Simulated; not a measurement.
# Bi (R-3m, 2 atoms in the cell): pressure against volume, fitted and tested on a withheld row

The database entry behind the starting cell lists a temperature near 78 K, so it need not match the best structure at ambient conditions.

System: Bi (R-3m, 2 atoms in the cell), 2 Bi in the cell. From the study “Bi (R-3m, 2 atoms in the cell): zone-centre modes under pressure”.

Method: DFT PBEsol, scalar-relativistic, plane waves, PAW; PAW set soft_1. Settings shared by all rows: cutoff 420 eV, 12×12×12 k-mesh. Spin-orbit coupling is left out, which can matter for the heavy elements here. The PAW files were made for PBE; the program adapts parts of them to the functional of the run, but their partial waves stay those of PBE, an approximation that was not tested in this session. Only the zone centre was solved, so an instability at another wavevector cannot show here.

Each row is one cell with its response, relaxed at fixed volume as far as symmetry leaves anything free; energies are extrapolated to zero smearing, and E0 is that at rest; shape and atoms are relaxed in each cell where symmetry leaves them free; all runs use 12×12×12 k points and Methfessel-Paxton smearing of 0.2 eV.

Computed values, one withheld:

```
volume (Å³/atom)  pressure (GPa)
          30.999           5.591
          31.688           4.150
          32.377           2.888
          33.066               ?
          33.755           0.825
          34.099           0.396
          34.444           0.000
          35.133          -0.702
          35.822          -1.293
           36.51          -1.776
```

Q: Fit the rows given and predict the pressure at volume = 33.066 Å³/atom.

**Law.** The bulk modulus is B = −dP/d ln V, and it changes with volume, so the pressure is fitted as a parabola in u = ln(V/34.099). In symbols, P = c0 + c1 u + c2 u², with pressure in GPa.

**Fit.** Least squares on 9 rows gives c0 = 0.39431, c1 = -41.1408 and c2 = 139.095.

```
volume (Å³/atom)          u  computed      fit  computed − fit
          30.999  -0.095313     5.591   5.5792          0.0118
          31.688   -0.07333     4.150   4.1591         -0.0091
          32.377   -0.05182     2.888   2.8997         -0.0117
          33.755   -0.01014     0.825   0.8258         -0.0008
          34.099          0     0.396   0.3943          0.0017
          34.444   0.010067     0.000  -0.0057          0.0057
          35.133   0.029873    -0.702  -0.7106          0.0086
          35.822   0.049294    -1.293  -1.2957          0.0027
           36.51   0.068318    -1.776  -1.7671         -0.0089
```

At V = 34.099, where u = 0, the slope gives B = −dP/d ln V = 41.1 GPa. The fit crosses zero pressure at u = 0.00992, V = 34.44 Å³/atom.

**Prediction.** At volume = 33.066 Å³/atom, u = -0.030762, so the law predicts 1.7915 GPa. The computed value is 1.784 GPa, 0.0075 below the prediction (0.4 % of it). The row lies between fitted rows, so this is an interpolation. The miss is about equal to the rms residual of the fit, 0.0079.

Measured cost of this study's runs, whether or not they are used above (PBEsol, Bi, 2 atoms, k-mesh 12×12×12, cutoff 420 eV), all on 4 threads of Intel Xeon at 2.50GHz (Skylake/Cascade Lake), shared host:

| run | runs | wall time |
| --- | --- | --- |
| cell relaxation | 11 | 42 to 85 s each |
| DFPT phonons | 10 | 2 to 2.3 min each |

[Logs are printed without paths, hosts, clocks, repeated set-up lines and the standing remarks that a program may print on its own settings, such as how far it seeks lower states.]

[Hosts, paths, dates, database ids (printed as entryN), source tags and the programs' standing remarks are cut or masked in the printed files.]
